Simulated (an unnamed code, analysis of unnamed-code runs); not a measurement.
## H_i (4-fold void) in YPO4 (I4_1/amd), charge +1

Wanted: the geometry of H_i (4-fold void) at charge +1 in YPO4 (I4_1/amd), and the states that it brings. We take a cell of 48 host atoms with 1 H put in.

Method: plane-wave PAW DFT, LDA; relaxation and single points of a defect supercell at fixed charge in a uniform background, in the unnamed code.

**1. The structure**

The cell holds 49 atoms: 8 Y, 8 P, 32 O and 1 H. Its edges and angles: a = 9.052 Å, b = 9.052 Å, c = 9.634 Å, α = 57.9°, β = 57.9°, γ = 64.3°. It derives from YPO4 (space group I4_1/amd). Nearest the centre at fractional (0.839, 0.286, 0.911): H49 at 0.00 Å, O17 at 1.92 Å, O40 at 1.92 Å, O28 at 1.92 Å, O35 at 1.92 Å, Y8 at 2.29 Å, Y1 at 2.29 Å, O44 at 2.73 Å. The cell carries charge +1.

Structure file:

```xyz
49
Lattice="0.0000 6.8120 5.9613 6.8120 0.0000 5.9613 6.8120 6.8120 0.0000" Properties=species:S:1:pos:R:3 pbc="T T T"
Y     0.0000    0.0000    0.0000
Y     3.4060    3.4060    2.9807
Y     6.8120    6.8120    5.9613
Y    10.2180   10.2180    8.9420
Y    10.2180    6.8120    4.4710
Y     6.8120    3.4060    7.4517
Y     3.4060    6.8120    4.4710
Y     6.8120   10.2180    7.4517
P     6.8120    3.4060    4.4710
P    10.2180    6.8120    7.4517
P     6.8120   10.2180    4.4710
P     3.4060    6.8120    7.4517
P     3.4060    3.4060    0.0000
P     6.8120    6.8120    2.9807
P     3.4060    3.4060    5.9613
P     6.8120    6.8120    8.9420
O     6.8120    5.6115    2.0204
O    10.2180    9.0175    5.0011
O     6.8120    5.6115    7.9817
O     3.4060    9.0175    5.0011
O    11.4185    6.8120    6.4914
O     1.2005    3.4060    3.5107
O     4.6065    6.8120    6.4914
O     8.0125   10.2180    9.4721
O     5.6115    3.4060    3.5107
O     9.0175    6.8120    6.4914
O    12.4235   10.2180    9.4721
O     2.2055    6.8120    6.4914
O    10.2180    4.6065    5.0011
O     6.8120    8.0125    2.0204
O     3.4060    4.6065    5.0011
O     6.8120    8.0125    7.9817
O     9.0175    3.4060    6.9216
O     5.6115    6.8120    3.9409
O     9.0175   10.2180    6.9216
O     5.6115    6.8120    9.9022
O     3.4060    1.2005    2.4506
O     6.8120    4.6065    5.4312
O    10.2180    8.0125    8.4119
O     6.8120   11.4185    5.4312
O     6.8120    2.2055    5.4312
O     3.4060    5.6115    2.4506
O     6.8120    9.0175    5.4312
O    10.2180   12.4235    8.4119
O     8.0125    6.8120    3.9409
O     4.6065    3.4060    6.9216
O     8.0125    6.8120    9.9022
O     4.6065   10.2180    6.9216
H     8.1507   11.9210    6.7065
```

The host's dielectric constants go in as inputs: (3.21, 3.21, 3.63) for the electrons alone, (8.66, 8.66, 9.87) with the ions, from a response run on this crystal (DFPT, PBEsol) at that run's own cell.

The cell's shortest repeat is 9.1 Å.

**2. Geometry, LDA**

Each atom starts 0.03 Å or so off its site in a random direction: a symmetric start keeps its symmetry, and would miss off-centre moves and Jahn–Teller distortions. Forces are taken at the zone centre alone. The cell holds 1 electron fewer than the neutral one, with a uniform background that keeps it neutral on the whole.

File qp1.relax_smeared/input.yaml:

```yaml
crystal:
  lattice:
    - [0.0, 6.81200322, 5.96132021]
    - [6.81200322, 0.0, 5.96132021]
    - [6.81200322, 6.81200322, 0.0]
  atoms:
    - { symbol: "Y", position: [0.0, 0.0, 0.0] }
    - { symbol: "Y", position: [0.25, 0.25, 0.25] }
    - { symbol: "Y", position: [0.5, 0.5, 0.5] }
    - { symbol: "Y", position: [0.75, 0.75, 0.75] }
    - { symbol: "Y", position: [0.125, 0.625, 0.875] }
    - { symbol: "Y", position: [0.375, 0.875, 0.125] }
    - { symbol: "Y", position: [0.625, 0.125, 0.375] }
    - { symbol: "Y", position: [0.875, 0.375, 0.625] }
    - { symbol: P, position: [0.125, 0.625, 0.375] }
    - { symbol: P, position: [0.375, 0.875, 0.625] }
    - { symbol: P, position: [0.625, 0.125, 0.875] }
    - { symbol: P, position: [0.875, 0.375, 0.125] }
    - { symbol: P, position: [0.0, 0.0, 0.5] }
    - { symbol: P, position: [0.25, 0.25, 0.75] }
    - { symbol: P, position: [0.5, 0.5, 0.0] }
    - { symbol: P, position: [0.75, 0.75, 0.25] }
    - { symbol: O, position: [0.08134623, 0.25757404, 0.74242596] }
    - { symbol: O, position: [0.33134623, 0.50757404, 0.99242596] }
    - { symbol: O, position: [0.58134623, 0.75757404, 0.24242596] }
    - { symbol: O, position: [0.83134623, 0.00757404, 0.49242596] }
    - { symbol: O, position: [0.20634623, 0.88257404, 0.79365377] }
    - { symbol: O, position: [0.45634623, 0.13257404, 0.04365377] }
    - { symbol: O, position: [0.70634623, 0.38257404, 0.29365377] }
    - { symbol: O, position: [0.95634623, 0.63257404, 0.54365377] }
    - { symbol: O, position: [0.13257404, 0.45634623, 0.36742596] }
    - { symbol: O, position: [0.38257404, 0.70634623, 0.61742596] }
    - { symbol: O, position: [0.63257404, 0.95634623, 0.86742596] }
    - { symbol: O, position: [0.88257404, 0.20634623, 0.11742596] }
    - { symbol: O, position: [0.00757404, 0.83134623, 0.66865377] }
    - { symbol: O, position: [0.25757404, 0.08134623, 0.91865377] }
    - { symbol: O, position: [0.50757404, 0.33134623, 0.16865377] }
    - { symbol: O, position: [0.75757404, 0.58134623, 0.41865377] }
    - { symbol: O, position: [0.16865377, 0.99242596, 0.33134623] }
    - { symbol: O, position: [0.41865377, 0.24242596, 0.58134623] }
    - { symbol: O, position: [0.66865377, 0.49242596, 0.83134623] }
    - { symbol: O, position: [0.91865377, 0.74242596, 0.08134623] }
    - { symbol: O, position: [0.04365377, 0.36742596, 0.13257404] }
    - { symbol: O, position: [0.29365377, 0.61742596, 0.38257404] }
    - { symbol: O, position: [0.54365377, 0.86742596, 0.63257404] }
    - { symbol: O, position: [0.79365377, 0.11742596, 0.88257404] }
    - { symbol: O, position: [0.11742596, 0.79365377, 0.20634623] }
    - { symbol: O, position: [0.36742596, 0.04365377, 0.45634623] }
    - { symbol: O, position: [0.61742596, 0.29365377, 0.70634623] }
    - { symbol: O, position: [0.86742596, 0.54365377, 0.95634623] }
    - { symbol: O, position: [0.24242596, 0.41865377, 0.75757404] }
    - { symbol: O, position: [0.49242596, 0.66865377, 0.00757404] }
    - { symbol: O, position: [0.74242596, 0.91865377, 0.25757404] }
    - { symbol: O, position: [0.99242596, 0.16865377, 0.50757404] }
  supercell: [1, 1, 1]
  defects:
    - { interstitial: { symbol: H, position: [0.839241, 0.285759, 0.910759] } }
total_charge: 1
basis:
  ecutwfc: 420
  xc_grid: 2
hamiltonian:
  xc: lda
kpoints:
  mp_grid: { grid: [1, 1, 1] }
scf:
  occupations: { method: fermi_dirac, width: 0.01 }
  max_iter: 80
output:
  forces: true
  charged_corrections: { epsilon: [3.21, 3.21, 3.63], static_epsilon: [8.66, 8.66, 9.87] }
relax:
  f_tol: 0.01
  max_steps: 80
  random_displacement: { amplitude: 0.03, seed: 2761 }
checkpoint:
  write: "../qp1.relax_smeared.run"
  compress: false
  write_wavefunctions: true
  write_every: 100000
```

The run is started by

```console
$ dft run input.yaml --threads 4 --pin off --max-ram 7536MiB --backend cpu --events-out ev --progress --plain --runs-dir out
```

Numbers of over 12 decimals in the logs are rounded to 6 here.

What it wrote:

```text
[... repeated set-up lines and file paths are left out, and long positions are rounded to six places ...]
Engine: dft, aarch64-unknown-linux-gnu
Pseudopotentials: kind: paw
Pseudopotential: Y, paw, valence charge 11, recommended cutoff 420 eV (normal), Y.paw
Pseudopotential: P, paw, valence charge 5, recommended cutoff 420 eV (normal), P.paw
Pseudopotential: O, paw, valence charge 6, recommended cutoff 420 eV (normal), O.paw
Pseudopotential: H, paw, valence charge 1, recommended cutoff 420 eV (normal), H.paw
Functional definition: SPW92
  exchange = slater_x
  correlation = pw_c
Crystal: 49 atoms, lattice volume = 553.251 Å³
Basis set: ecut = 420 eV, 10759 PW (Γ), exchange–correlation on 128×128×144 points (8 copies of the dense FFT grid, shifted against one another)
Bands: 209, of which v1, the nominal top of the filled ones, is band 160 counted from 1 (159 counted from 0)
Symmetry: 1 space group operations
k-points: 1
Non-local potential: Y, projectors of the file, l = 0: 3, l = 1: 2, l = 2: 2, l = 3: 1
Non-local potential: P, projectors of the file, l = 0: 2, l = 1: 2, l = 2: 2
Non-local potential: O, projectors of the file, l = 0: 2, l = 1: 2, l = 2: 1
Non-local potential: H, projectors of the file, l = 0: 2, l = 1: 1
PAW form: soft (Blöchl's): semilocal exchange-correlation on the pseudo side does not see the compensation charge
PAW frozen core: Y, regenerated for the run's functional, and the local potential with it (the file was generated under x = pbe(κ = 0.804, μ = 0.219515), c = pbe(β = 0.066725))
PAW frozen core: P, regenerated for the run's functional, and the local potential with it (the file was generated under x = pbe(κ = 0.804, μ = 0.219515), c = pbe(β = 0.066725))
PAW frozen core: O, regenerated for the run's functional, and the local potential with it (the file was generated under x = pbe(κ = 0.804, μ = 0.219515), c = pbe(β = 0.066725))
PAW one-centre angular grid: Y, 590 points (default); XC on 64 Gauss nodes
PAW one-centre angular grid: P, 110 points (default); XC on 64 Gauss nodes
PAW one-centre angular grid: O, 110 points (default); XC on 64 Gauss nodes
PAW one-centre angular grid: H, 110 points (default); XC on 64 Gauss nodes
Initial density: superposition of atomic densities (neutral atoms scaled as one to the charged cell's electrons: chi_scale 0, normalization atom), corrected by the library's trained network
Initial wavefunctions: pseudopotential atomic-orbital guess
Functional: x = slater, c = lda
SCF iter   1: F=—  HF=-53633.298464 eV  |F-HF|=—  |Δ(HF+E_count)|=         —  Δρ=1.55e-2  dr2=1.81e0  ethr=1.77e-3  ⟨swp⟩=6.0  Hψ=959  notcnv=0  defer=34
preconditioner: auto → Resta (q_TF=auto, 2.490 Å⁻¹)  ε∞=3.7  [insulator: Δε(μ)=3.013 eV  Ē_g=16.696 eV  σ=0.010 eV  W_gap=1.00  n_scr=152 (ndim 8)  ℏωp=27.5 eV  f_vac=0.029  D(μ)=0.00/eV (n_scr^D=0)  ε∞_Penn≈3.7]
SCF iter   2: F=—  HF=-53632.803684 eV  |F-HF|=—  |Δ(HF+E_count)|=   4.95e-1  Δρ=6.45e-3  dr2=3.06e-1  ethr=5.65e-4  ⟨swp⟩=3.0  Hψ=343  notcnv=0  defer=42
SCF iter   3: F=—  HF=-53632.706914 eV  |F-HF|=—  |Δ(HF+E_count)|=   9.68e-2  Δρ=2.49e-3  dr2=4.07e-2  ethr=9.55e-5  ⟨swp⟩=4.0  Hψ=278  notcnv=0  defer=42
SCF iter   4: F=—  HF=-53632.694203 eV  |F-HF|=—  |Δ(HF+E_count)|=   1.27e-2  Δρ=9.04e-4  dr2=3.59e-3  ethr=1.27e-5  ⟨swp⟩=3.0  Hψ=301  notcnv=0  defer=42
SCF iter   5: F=—  HF=-53632.693392 eV  |F-HF|=—  |Δ(HF+E_count)|=   8.11e-4  Δρ=4.95e-4  dr2=1.14e-3  ethr=1.12e-6  ⟨swp⟩=2.0  Hψ=326  notcnv=0  defer=42
SCF iter   6: F=—  HF=-53632.694342 eV  |F-HF|=—  |Δ(HF+E_count)|=   9.51e-4  Δρ=1.12e-4  dr2=5.52e-5  ethr=3.56e-7  ⟨swp⟩=2.0  Hψ=330  notcnv=0  defer=42
SCF iter   7: F=—  HF=-53632.694339 eV  |F-HF|=—  |Δ(HF+E_count)|=   3.74e-6  Δρ=4.64e-5  dr2=1.03e-5  ethr=1.72e-8  ⟨swp⟩=2.0  Hψ=287  notcnv=0  defer=42
SCF iter   8: F=-53632.694336 eV  HF=-53632.694337 eV  |F-HF|=9.81e-7  |Δ(HF+E_count)|=   1.56e-6  Δρ=1.76e-5  dr2=1.54e-6  ethr=7.81e-10  ⟨swp⟩=5.0  Hψ=697  notcnv=0
SCF 1 converged in 8 iterations: F = -53632.694336 eV  dr2 = 1.54e-6
  greatest PAW one-centre occupation: 0.993 electrons in one spin orbital (limit 2), on the Y atom at site 1 (counted from 0), in its partial waves of l = 0
relax step   1: F+E_penalty+E_count = -53632.69433613 eV  Δ(F+E_penalty+E_count) = +0.000e0 eV  max|allowed force component| = 3.137e0 eV/Å  Δτ_max = 0.0000 Å  (8 SCF iters, dr2 threshold 2.50e-6 eV, accepted)
[... the SCF cycles and remarks between the steps are left out from here to the last step ...]
relax step   2: F+E_penalty+E_count = -53633.92566710 eV  Δ(F+E_penalty+E_count) = -1.231e0 eV  max|allowed force component| = 1.707e0 eV/Å  Δτ_max = 0.1977 Å  (6 SCF iters, dr2 threshold 1.00e-4 eV, accepted)
relax step   3: F+E_penalty+E_count = -53634.80328249 eV  Δ(F+E_penalty+E_count) = -8.776e-1 eV  max|allowed force component| = 2.061e0 eV/Å  Δτ_max = 0.1952 Å  (6 SCF iters, dr2 threshold 1.00e-4 eV, accepted)
relax step   4: F+E_penalty+E_count = -53635.56481302 eV  Δ(F+E_penalty+E_count) = -7.615e-1 eV  max|allowed force component| = 1.192e0 eV/Å  Δτ_max = 0.1959 Å  (6 SCF iters, dr2 threshold 1.00e-4 eV, accepted)
relax step   5: F+E_penalty+E_count = -53635.46030782 eV  Δ(F+E_penalty+E_count) = +1.045e-1 eV  max|allowed force component| = 6.152e0 eV/Å  Δτ_max = 0.1979 Å  (6 SCF iters, dr2 threshold 1.00e-4 eV, rejected (line search))
relax step   6: F+E_penalty+E_count = -53635.79779472 eV  Δ(F+E_penalty+E_count) = -2.330e-1 eV  max|allowed force component| = 7.468e-1 eV/Å  Δτ_max = 0.0964 Å  (8 SCF iters, accepted)
relax step   7: F+E_penalty+E_count = -53635.90258990 eV  Δ(F+E_penalty+E_count) = -1.048e-1 eV  max|allowed force component| = 4.893e-1 eV/Å  Δτ_max = 0.1000 Å  (5 SCF iters, dr2 threshold 1.00e-4 eV, accepted)
relax step   8: F+E_penalty+E_count = -53635.91845858 eV  Δ(F+E_penalty+E_count) = -1.587e-2 eV  max|allowed force component| = 2.879e-1 eV/Å  Δτ_max = 0.1500 Å  (5 SCF iters, dr2 threshold 9.39e-5 eV, accepted)
relax step   9: F+E_penalty+E_count = -53635.92142191 eV  Δ(F+E_penalty+E_count) = -2.963e-3 eV  max|allowed force component| = 3.073e-1 eV/Å  Δτ_max = 0.0753 Å  (5 SCF iters, dr2 threshold 2.87e-5 eV, accepted)
relax step  10: F+E_penalty+E_count = -53635.93986398 eV  Δ(F+E_penalty+E_count) = -1.844e-2 eV  max|allowed force component| = 4.786e-2 eV/Å  Δτ_max = 0.0494 Å  (5 SCF iters, dr2 threshold 3.27e-5 eV, accepted)
relax step  11: F+E_penalty+E_count = -53635.94016346 eV  Δ(F+E_penalty+E_count) = -2.995e-4 eV  max|allowed force component| = 1.407e-2 eV/Å  Δτ_max = 0.0091 Å  (6 SCF iters, dr2 threshold 1.43e-7 eV, accepted)
SCF iter   1: F=—  HF=-53635.938950 eV  |F-HF|=—  |Δ(HF+E_count)|=         —  Δρ=7.66e-5  dr2=1.98e-5  ethr=8.01e-8  ⟨swp⟩=5.0  Hψ=534  notcnv=0  defer=43
SCF iter   2: F=—  HF=-53635.940186 eV  |F-HF|=—  |Δ(HF+E_count)|=   1.24e-3  Δρ=4.03e-5  dr2=5.12e-6  ethr=6.20e-9  ⟨swp⟩=2.0  Hψ=280  notcnv=0  defer=43
SCF iter   3: F=—  HF=-53635.940184 eV  |F-HF|=—  |Δ(HF+E_count)|=   1.34e-6  Δρ=1.50e-5  dr2=9.81e-7  ethr=1.60e-9  ⟨swp⟩=2.0  Hψ=312  notcnv=0  defer=43
SCF iter   4: F=-53635.940184 eV  HF=-53635.940184 eV  |F-HF|=1.69e-8  |Δ(HF+E_count)|=   2.35e-7  Δρ=3.16e-6  dr2=4.40e-8  ethr=3.13e-11  ⟨swp⟩=4.0  Hψ=851  notcnv=0
SCF 12 converged in 4 iterations: F = -53635.940184 eV  dr2 = 4.40e-8
relax step  12: F+E_penalty+E_count = -53635.94018402 eV  Δ(F+E_penalty+E_count) = -2.056e-5 eV  max|allowed force component| = 4.138e-3 eV/Å  Δτ_max = 0.0019 Å  (4 SCF iters, accepted)
NSCF: frozen V_eff on 1 k-points
the band table was solved once a step of the walk had ended and its energy, with any forces and stress, was formed, with the checks that follow a solve (972 applications of the Hamiltonian). They found nothing against the state; [...]
SCF converged after 4 iterations
Free energy (F): -53635.940184 eV
Harris-Foulkes:  -53635.940184 eV  (|F-HF|=1.69e-8)
Internal energy: -53635.940184 eV  (E = F + TS)
E sigma→0 (E₀):  -53635.940184 eV
Fermi energy:    9.854108 eV
--- Per-component energies (eV) ---
  E_band       = -1132.366242
  E_kinetic    = 8756.757339
  E_local      = -16666.098098  (includes V_loc(G=0)·N_el)
  E_nonlocal   = 2283.960725
  E_hartree    = 5664.423016
  E_xc         = -4226.329775
  E_vxc        = -5115.820983  (∫ρ·V_xc dr)
  E_paw        = -30843.272328  (= ΣΔE_a)
  E_vpaw       = -1720.092307  (= ΣTr[D̂ρ^β])
  E_aug_tail   = 0.081272  (compensation charges beyond the density's cutoff)
  E_ewald      = -18612.139321
  E_core_change = 6.676986  (= ΣΔE_core)
  E_smearing   = -0.000000  (= −TS)
  E_closure    = 0.000000  (closes the sum)
  E_deformation_potential = 16.977077  (in the stress; not in F)
  Σ components = -53635.940184   (vs F -53635.940184, Δ=0.00e0)
--- Forces (eV/Å), atoms counted from 1 ---
  atom   1  Y      0.00095907    -0.00013086     0.00030955
  atom   2  Y      0.00008490     0.00008193     0.00008933
  [... 5 atoms left out ...]
  atom   8  Y      0.00050094     0.00038666    -0.00061093
  [... 3 atoms left out ...]
  atom  12  P      0.00008393     0.00022716    -0.00025020
  [... 4 atoms left out ...]
  atom  17  O      0.00008002    -0.00017072     0.00014206
  [... 10 atoms left out ...]
  atom  28  O     -0.00196110     0.00413843    -0.00017415
  [... 2 atoms left out ...]
  atom  31  O      0.00002962    -0.00056020    -0.00009934
  [... 3 atoms left out ...]
  atom  35  O      0.00040110    -0.00070071    -0.00011162
  [... 4 atoms left out ...]
  atom  40  O     -0.00016786     0.00013241     0.00008644
  [... 3 atoms left out ...]
  atom  44  O     -0.00006348    -0.00069453    -0.00000478
  [... 4 atoms left out ...]
  atom  49  H      0.00014552    -0.00281810    -0.00072663
  max |Σ_I F_I| component: 4.52e-5 eV/Å
--- Charged-cell corrections in eV (Makov–Payne, q = +1.000 e, ε = [8.660, 8.660, 9.870]) ---
  F (periodic)     = -53635.940184  (uncorrected; the corrections below are reported, never added to it)
  E_corr1          = +0.280005  (monopole, q²α_M/2ε̄L, of the cell on which ε is isotropic)
  F Makov-Payne    = -53635.660179  (F + E_corr1; no measured alignment; for a localised charge, not one spread in a band: unchecked)
  no potential alignment in this run, which stands beside a crystal: run the host's input off dft write-host-input, and read the two finished runs by dft place-levels (neither reads a slab, a wire or a sheet, whose cell leaves a vacuum)
--- Band table (eV) ---
  k-point 0: bands = ["-32.5955", "-32.5069", "-32.4877", "-32.4409", [... 201 left out ...] "16.5965", "16.6732", "16.7259", "16.7486"]
--- Relaxed structure (12 steps of the walk, 11 accepted, 0 SCFs on fresh bases) ---
  F+E_penalty+E_count = -53635.94018402 eV   max|allowed force component| = 4.138e-3 eV/Å
  atoms:
    - { symbol: Y, position: [0.008324, -0.011378, -0.004078] }
    - { symbol: Y, position: [0.251030, 0.247935, 0.248601] }
    [... 5 atoms left out ...]
    - { symbol: Y, position: [0.878533, 0.372341, 0.620321] }
    [... 3 atoms left out ...]
    - { symbol: P, position: [0.868615, 0.392626, 0.121730] }
    [... 4 atoms left out ...]
    - { symbol: O, position: [0.084109, 0.251505, 0.739783] }
    [... 10 atoms left out ...]
    - { symbol: O, position: [0.859053, 0.246056, 0.078268] }
    [... 2 atoms left out ...]
    - { symbol: O, position: [0.496609, 0.335804, 0.181340] }
    [... 3 atoms left out ...]
    - { symbol: O, position: [0.688324, 0.466975, 0.856858] }
    [... 4 atoms left out ...]
    - { symbol: O, position: [0.799244, 0.112421, 0.879502] }
    [... 3 atoms left out ...]
    - { symbol: O, position: [0.856312, 0.565927, 0.962394] }
    [... 4 atoms left out ...]
    - { symbol: H, position: [0.799359, 0.321234, 0.986498] }
```

Wall time 34 s (4 threads of Arm Neoverse V1, shared host); peak memory 0.71 GiB.

Step by step:

```
step  energy less that of the first step (eV)  largest force component (eV/Å)
   1                                   0.0000                          3.1369
   2                                  -1.2313                          1.7069
   3                                  -2.1089                          2.0612
   4                                  -2.8705                          1.1923
   5                                  -2.7660                          6.1517
   6                                  -3.1035                          0.7468
   7                                  -3.2083                          0.4893
   8                                  -3.2241                          0.2879
   9                                  -3.2271                          0.3073
  10                                  -3.2455                          0.0479
  11                                  -3.2458                          0.0141
  12                                  -3.2458                          0.0041
```

Relaxation step 5 was tried and not accepted.

The atoms that moved most (Å, from the sites as typed, ahead of the random displacement):

```
atom      dx      dy      dz  length
 H49   0.756   0.244  -0.027   0.795
 O28   0.002  -0.427   0.096   0.438
 O35  -0.001   0.308  -0.035   0.310
 O44   0.191  -0.034   0.066   0.205
 O37  -0.130  -0.035  -0.048   0.143
 P12   0.096  -0.066   0.067   0.134
 O31   0.115   0.012  -0.039   0.122
 O18  -0.117   0.012   0.029   0.121
```

The largest force component ends at 0.0041 eV/Å, within the tolerance of 0.01 eV/Å. The energy fell by 3.25 eV, counted from the randomly displaced start.

Neighbours of H49 at the end:

```
atom  distance (Å)
 O28         1.042
 O35         1.656
 P12         2.150
 O31         2.351
 O44         2.354
 P15         2.442
 O17         2.521
 O40         2.591
```

Among the atoms that came to bonding distance: O28–H49 1.04 Å (from 1.92).

(Continued in part 2 of 2.)

[Logs are printed without paths, hosts, clocks, repeated set-up lines and the standing remarks that a program may print on its own settings, such as how far it seeks lower states.]

[Hosts, paths, dates, database ids (printed as entryN), source tags and the programs' standing remarks are cut or masked in the printed files.]

[A defect's name tells the site on which it was built; relaxed atoms can leave that site.]

[For some hosts the program warned that the k-mesh of the response run may be too coarse for force constants and the static dielectric constant; such warnings are not shown here.]
